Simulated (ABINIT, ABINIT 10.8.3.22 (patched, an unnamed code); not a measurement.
## A GW run on InP (F-43m) in ABINIT, with inputs changed

What do changed inputs do to GW on InP (F-43m)?

Main program and level: ABINIT 10.8.3.22 (patched build); PBE and many-body steps on it, plane waves.

The database entry behind the starting cell differs from later determinations by our own check (0.1 to 0.3 % short, probably kX units), so it need not match the best structure at ambient conditions.

## Step 1: The structure

Symmetry: F-43m, No. 216, cubic system. Conventional cell: a = 5.861 Å, b = 5.861 Å, c = 5.861 Å, α = 90.00°, β = 90.00°, γ = 90.00°. Nearest to In lie 4 P at 2.54 Å. Nearest to P lie 4 In at 2.54 Å. Farther neighbours are not listed.

Structure file:

```cif
data_structure
_symmetry_space_group_name_H-M 'P 1'
_symmetry_Int_Tables_number 1
_cell_length_a 4.1444
_cell_length_b 4.1444
_cell_length_c 4.1444
_cell_angle_alpha 60.000
_cell_angle_beta 60.000
_cell_angle_gamma 60.000
_cell_volume 50.33
loop_
_atom_site_label
_atom_site_type_symbol
_atom_site_fract_x
_atom_site_fract_y
_atom_site_fract_z
_atom_site_occupancy
In1 In 0.00000 0.00000 0.00000 1
P2 P 0.25000 0.25000 0.25000 1
```

The cell and positions come from the Crystallography Open Database and are kept as given unless a step says otherwise.

## Step 2: Screening, 4×4×4 mesh, 42 bands, screening to 114.3 eV

This step: ABINIT 10.8.3.22 (patched build); RPA screening on PBE, plane waves, norm-conserving pseudopotentials.

The RPA dielectric matrix is built and inverted for each q.

File run.abi:

```
acell 3*1.0 Angstrom
rprim 
  -0.000000000000 2.930500000000 2.930500000000
  2.930500000000 -0.000000000000 2.930500000000
  2.930500000000 2.930500000000 -0.000000000000
ntypat 2
znucl 49 15
natom 2
typat 1 2
xred 
  0.000000000000 0.000000000000 0.000000000000
  0.250000000000 0.250000000000 0.250000000000
pp_dirpath "pseudos"
pseudos "In.upf, P.upf"
ecut 31
ngkpt 4 4 4
nshiftk 1
shiftk 0 0 0
kptopt 1
chksymbreak 0
istwfk *1
occopt 1
irdwfk 1
optdriver 3
nband 42
ecuteps 4.2
inclvkb 2
awtr 1
symchi 1
indata_prefix "in"
outdata_prefix "out"
tmpdata_prefix "tmp"
```

Run with:

```console
$ abinit run.abi > log
```

The program printed:

```text
.Version 10.8.3.22 of ABINIT. v10.8.2 released Aug 2026.

 Symmetries : space group F-4 3 m (#216); Bravais cF (face-center cubic)
[... echo of the input left out ...]
== DATASET  1 ==================================================================
-   mpi_nproc: 1, omp_nthreads: -1 (-1 if OMP is not activated)

--- !DatasetInfo
iteration_state: {dtset: 1, }
dimensions: {natom: 2, nkpt: 8, mband: 42, nsppol: 1, nspinor: 1, nspden: 1, mpw: 2826, }
cutoff_energies: {ecut:  31.0, pawecutdg:  -1.0, }
electrons: {nelect:   1.80000000E+01, charge:   0.00000000E+00, occopt:   1.00000000E+00, tsmear:   1.00000000E-02, }

 SCREENING: Calculation of the susceptibility and dielectric matrices

 Based on a program developped by R.W. Godby, V. Olevano, G. Onida, and L. Reining.
 Incorporated in ABINIT by V. Olevano, G.-M. Rignanese, and M. Torrent.
.Using double precision arithmetic ; gwpc =  8

[... cell and pseudopotentials left out ...]
--------------------------------------------------------------------------------

 ==== K-mesh for the wavefunctions ====
 Number of points in the irreducible wedge :     8
[... list of points left out ...]
 Together with 24 symmetry operations and time-reversal symmetry
 yields    64 points in the full Brillouin Zone.

 ==== Q-mesh for the screening function ====
 Number of points in the irreducible wedge :     8
[... list of points left out ...]
 Together with 24 symmetry operations and time-reversal symmetry
 yields    64 points in the full Brillouin Zone.

 setmesh: FFT mesh size selected  =    27x   27x   27
          total number of points  =        19683

 vcoul_init : cutoff-mode = AUXILIARY_FUNCTION
 q-points for optical limit:   1
     1)      0.000010    0.000020    0.000030

- screening: taking advantage of time-reversal symmetry
- Maximum band index for partially occupied states nbvw = 9
- Remaining bands to be divided among processors   nbcw = 33
- Number of bands treated by each node ~33

 Number of electrons calculated from density =   18.0000; Expected =   18.0000
 average of density, n =  0.052993
 r_s =    1.6516
 omega_plasma =   22.2058 [eV]

 calculating chi0 at frequencies [eV] :
  1    0.000000E+00    0.000000E+00
  2    0.000000E+00    2.220578E+01

--------------------------------------------------------------------------------
  q-point number  1        q = ( 0.000000, 0.000000, 0.000000) [r.l.u.]
--------------------------------------------------------------------------------
[... chi0 elements left out ...]
 For q-point:  0.000010 0.000020 0.000030
  dielectric constant =  42.9793
  dielectric constant without local fields =  45.5240

  Average fulfillment of the sum rule on Im[epsilon] for q-point    1 :     46.16  [%]
[... wings left out ...]
  q-point number  2        q = ( 0.250000, 0.000000, 0.000000) [r.l.u.]
--------------------------------------------------------------------------------
[... chi0 elements left out ...]
  Average fulfillment of the sum rule on Im[epsilon] for q-point    2 :     67.30  [%]

 [... 6 further q-points ...]
```

Elapsed: 19 s, on 1 MPI rank of Arm Neoverse V1, shared host; peak memory 0.18 GiB.

This step gave:

* ε∞ with local fields, on this mesh, along the program's q direction: 42.98
* the same without local fields: 45.52
* plasma frequency: 22.21 eV
* plane waves in the screening matrix: 137

Local fields lower ε∞ by 6 %. On a Γ-centred mesh this coarse the value itself is usually too large, while a short band sum pulls it down.

## Step 3: Base

The self-energy is evaluated for the states that the input lists, and the levels follow from it, in one-shot runs by the linearised quasiparticle equation.

This step: G0W0 on PBE, plane waves, norm-conserving pseudopotentials.

run.abi, as its differences from that of step 2:

```diff
@@ -23,8 +23,15 @@
 irdwfk 1
-optdriver 3
+optdriver 4
 nband 42
+gwcalctyp 0
+ecutsigx 31
+symsigma 1
+nkptgw 1
+kptgw 
+  0.0000000000 0.0000000000 0.0000000000
+bdgw 
+  7 13
 ecuteps 4.2
-inclvkb 2
-awtr 1
-symchi 1
+irdscr 1
+ppmodel 1
 indata_prefix "in"
```

Run with:

```console
$ abinit run.abi > log
```

The program printed:

```text
.Version 10.8.3.22 of ABINIT. v10.8.2 released Aug 2026.

 Symmetries : space group F-4 3 m (#216); Bravais cF (face-center cubic)
[... echo of the input left out ...]
== DATASET  1 ==================================================================
-   mpi_nproc: 1, omp_nthreads: -1 (-1 if OMP is not activated)

--- !DatasetInfo
iteration_state: {dtset: 1, }
dimensions: {natom: 2, nkpt: 8, mband: 42, nsppol: 1, nspinor: 1, nspden: 1, mpw: 2826, }
cutoff_energies: {ecut:  31.0, pawecutdg:  -1.0, }
electrons: {nelect:   1.80000000E+01, charge:   0.00000000E+00, occopt:   1.00000000E+00, tsmear:   1.00000000E-02, }

 SIGMA: Calculation of the GW corrections

 Based on a program developped by R.W. Godby, V. Olevano, G. Onida, and L. Reining.
 Incorporated in ABINIT by V. Olevano, G.-M. Rignanese, and M. Torrent.
.Using double precision arithmetic ; gwpc =  8

[... cell and pseudopotentials left out ...]
--------------------------------------------------------------------------------

 ==== K-mesh for the wavefunctions ====
 Number of points in the irreducible wedge :     8
[... list of points left out ...]
 Together with 24 symmetry operations and time-reversal symmetry
 yields    64 points in the full Brillouin Zone.

 ==== Q-mesh for screening function ====
 Number of points in the irreducible wedge :     8
[... list of points left out ...]
 Together with 24 symmetry operations and time-reversal symmetry
 yields    64 points in the full Brillouin Zone.

 vcoul_init : cutoff-mode = AUXILIARY_FUNCTION
 q-points for optical limit:   1
     1)      0.000010    0.000020    0.000030
 setmesh: FFT mesh size selected  =    40x   40x   40
          total number of points  =        64000

 Number of electrons calculated from density =   18.0000; Expected =   18.0000
 average of density, n =  0.052993
 r_s =    1.6516
 omega_plasma =   22.2058 [eV]

 === KS Band Gaps ===
  >>>> For spin  1
   Minimum direct gap =   0.7094 [eV], located at k-point      :   0.0000  0.0000  0.0000
   Fundamental gap    =   0.7094 [eV], Top of valence bands at :   0.0000  0.0000  0.0000
                                       Bottom of conduction at :   0.0000  0.0000  0.0000
 SIGMA fundamental parameters:
 PLASMON POLE MODEL  1
 number of plane-waves for SigmaX                 2741
 number of plane-waves for SigmaC and W            137
 number of plane-waves for wavefunctions          2741
 number of bands                                    42
 number of independent spin polarizations            1
 number of spinorial components                      1
 number of k-points in IBZ                           8
 number of q-points in IBZ                           8
 number of symmetry operations                      24
 number of k-points in BZ                           64
 number of q-points in BZ                           64
 number of frequencies for dSigma/dE                 9
 frequency step for dSigma/dE [eV]                0.25
 number of omega for Sigma on real axis              0
 max omega for Sigma on real axis  [eV]           0.00
 zcut for avoiding poles [eV]                     0.10

 EPSILON^-1 parameters (SCR file):
 dimension of the eps^-1 matrix on file            137
 dimension of the eps^-1 matrix used               137
 number of plane-waves for wavefunctions          2741
 number of bands                                    42
 number of q-points in IBZ                           8
 number of frequencies                               2
 number of real frequencies                          1
 number of imag frequencies                          1

 matrix elements of self-energy operator (all in [eV])

 Perturbative Calculation

--- !SelfEnergy_ee
iteration_state: {dtset: 1, }
kpoint     : [   0.000,    0.000,    0.000, ]
spin       : 1
KS_gap     :    0.709
QP_gap     :    1.021
Delta_QP_KS:    0.312
data: !SigmaeeData |
     Band     E0 <VxcDFT>   SigX SigC(E0)      Z dSigC/dE  Sig(E)    E-E0       E
        7   4.474 -12.528 -14.199   1.736   0.773  -0.293 -12.478   0.050   4.524
        8   4.474 -12.528 -14.199   1.736   0.773  -0.293 -12.478   0.050   4.524
        9   4.474 -12.528 -14.199   1.736   0.773  -0.293 -12.478   0.050   4.524
       10   5.183 -11.291  -7.493  -3.337   0.787  -0.271 -10.929   0.362   5.545
       11   8.562 -10.216  -6.368  -3.571   0.792  -0.263  -9.996   0.219   8.781
       12   8.562 -10.216  -6.368  -3.571   0.792  -0.263  -9.996   0.219   8.781
       13   8.562 -10.216  -6.368  -3.571   0.792  -0.263  -9.996   0.219   8.781

== END DATASET(S) ==============================================================
================================================================================

 -outvars: echo values of variables after computation  --------
           etotal      0.0000000000E+00
            nband          42
             nkpt           8
          spgroup         216
 [... the other variables as echoed above ...]

 Calculation completed.
```

The job ended after 5.2 s (1 MPI rank; peak memory 0.19 GiB).

This step gave:

```yaml
g0w0_gap_on_the_points_computed: 1.021 eV
starting_gap_on_the_mesh: 0.7094 eV
k_of_the_valence_top: 0, 0, 0
k_of_the_conduction_bottom: 0, 0, 0
z_at_the_valence_top: 0.773
z_at_the_conduction_bottom: 0.787
least_direct_g0w0_gap_on_the_computed_points: 1.021 eV
```

The gap on the mesh goes from 0.71 eV to 1.02 eV, a correction of +0.31 eV.

## Step 4: Smaller part of the screening matrix

run.abi, as its differences from that of step 3:

```diff
@@ -33,3 +33,3 @@
   7 13
-ecuteps 4.2
+ecuteps 1.1
 irdscr 1
```

Run with:

```console
$ abinit run.abi > log
```

The program printed:

```text
.Version 10.8.3.22 of ABINIT. v10.8.2 released Aug 2026.

 Symmetries : space group F-4 3 m (#216); Bravais cF (face-center cubic)
[... echo of the input left out ...]
== DATASET  1 ==================================================================
-   mpi_nproc: 1, omp_nthreads: -1 (-1 if OMP is not activated)

--- !DatasetInfo
iteration_state: {dtset: 1, }
dimensions: {natom: 2, nkpt: 8, mband: 42, nsppol: 1, nspinor: 1, nspden: 1, mpw: 2826, }
cutoff_energies: {ecut:  31.0, pawecutdg:  -1.0, }
electrons: {nelect:   1.80000000E+01, charge:   0.00000000E+00, occopt:   1.00000000E+00, tsmear:   1.00000000E-02, }

 SIGMA: Calculation of the GW corrections

 Based on a program developped by R.W. Godby, V. Olevano, G. Onida, and L. Reining.
 Incorporated in ABINIT by V. Olevano, G.-M. Rignanese, and M. Torrent.
.Using double precision arithmetic ; gwpc =  8

[... cell and pseudopotentials left out ...]
--------------------------------------------------------------------------------

 ==== K-mesh for the wavefunctions ====
 Number of points in the irreducible wedge :     8
[... list of points left out ...]
 Together with 24 symmetry operations and time-reversal symmetry
 yields    64 points in the full Brillouin Zone.

 ==== Q-mesh for screening function ====
 Number of points in the irreducible wedge :     8
[... list of points left out ...]
 Together with 24 symmetry operations and time-reversal symmetry
 yields    64 points in the full Brillouin Zone.

 vcoul_init : cutoff-mode = AUXILIARY_FUNCTION
 q-points for optical limit:   1
     1)      0.000010    0.000020    0.000030
 setmesh: FFT mesh size selected  =    40x   40x   40
          total number of points  =        64000

 Number of electrons calculated from density =   18.0000; Expected =   18.0000
[...]
number of q-points in BZ                           64
 number of frequencies for dSigma/dE                 9
 frequency step for dSigma/dE [eV]                0.25
 number of omega for Sigma on real axis              0
 max omega for Sigma on real axis  [eV]           0.00
 zcut for avoiding poles [eV]                     0.10

 EPSILON^-1 parameters (SCR file):
 dimension of the eps^-1 matrix on file            137
 dimension of the eps^-1 matrix used                15
 number of plane-waves for wavefunctions          2741
 number of bands                                    42
 number of q-points in IBZ                           8
 number of frequencies                               2
 number of real frequencies                          1
 number of imag frequencies                          1

 matrix elements of self-energy operator (all in [eV])

 Perturbative Calculation

--- !SelfEnergy_ee
iteration_state: {dtset: 1, }
kpoint     : [   0.000,    0.000,    0.000, ]
spin       : 1
KS_gap     :    0.709
QP_gap     :    0.854
Delta_QP_KS:    0.145
data: !SigmaeeData |
     Band     E0 <VxcDFT>   SigX SigC(E0)      Z dSigC/dE  Sig(E)    E-E0       E
        7   4.474 -12.528 -14.199   2.046   0.793  -0.261 -12.231   0.298   4.771
        8   4.474 -12.528 -14.199   2.046   0.793  -0.261 -12.231   0.298   4.771
        9   4.474 -12.528 -14.199   2.046   0.793  -0.261 -12.231   0.298   4.771
       10   5.183 -11.291  -7.493  -3.247   0.804  -0.243 -10.848   0.443   5.626
       11   8.562 -10.216  -6.368  -3.468   0.802  -0.248  -9.911   0.305   8.867
       12   8.562 -10.216  -6.368  -3.468   0.802  -0.248  -9.911   0.305   8.867
       13   8.562 -10.216  -6.368  -3.468   0.802  -0.248  -9.911   0.305   8.867

== END DATASET(S) ==============================================================
================================================================================

 -outvars: echo values of variables after computation  --------
           etotal      0.0000000000E+00
            nband          42
             nkpt           8
          spgroup         216
 [... the other variables as echoed above ...]

 Calculation completed.
```

The job ended after 3.1 s (1 MPI rank; peak memory 0.17 GiB).

Numbers from this step:

* G0W0 gap on the points computed: 0.8550 eV
* starting gap on the mesh: 0.7094 eV
* k of the valence top: 0, 0, 0
* k of the conduction bottom: 0, 0, 0
* Z at the valence top: 0.793
* Z at the conduction bottom: 0.804
* least direct G0W0 gap on the computed points: 0.8550 eV

(Continued in part 2 of 2.)

[Paths, hosts, dates, memory and timing lines, banners, echoed tables and standing remarks are left out of the program output.]

[Logs are printed without paths, hosts, clocks, repeated set-up lines and the standing remarks that a program may print on its own settings, such as how far it seeks lower states.]

[Runs of the session that timed out or met a known fault of the program may be left out.]

[Hosts, paths, dates, database ids (printed as entryN), source tags and the programs' standing remarks are cut or masked in the printed files.]

[G0W0 gaps are taken among the corrected bands and points alone; a level outside them can change the order at an edge.]

[Where the unnamed code stands beside ABINIT at settings called matched, ABINIT's density can come from a denser mesh and the files from another edition; pairs whose starting gaps differed by over 0.03 eV were left out, so agreement reads better than it is.]
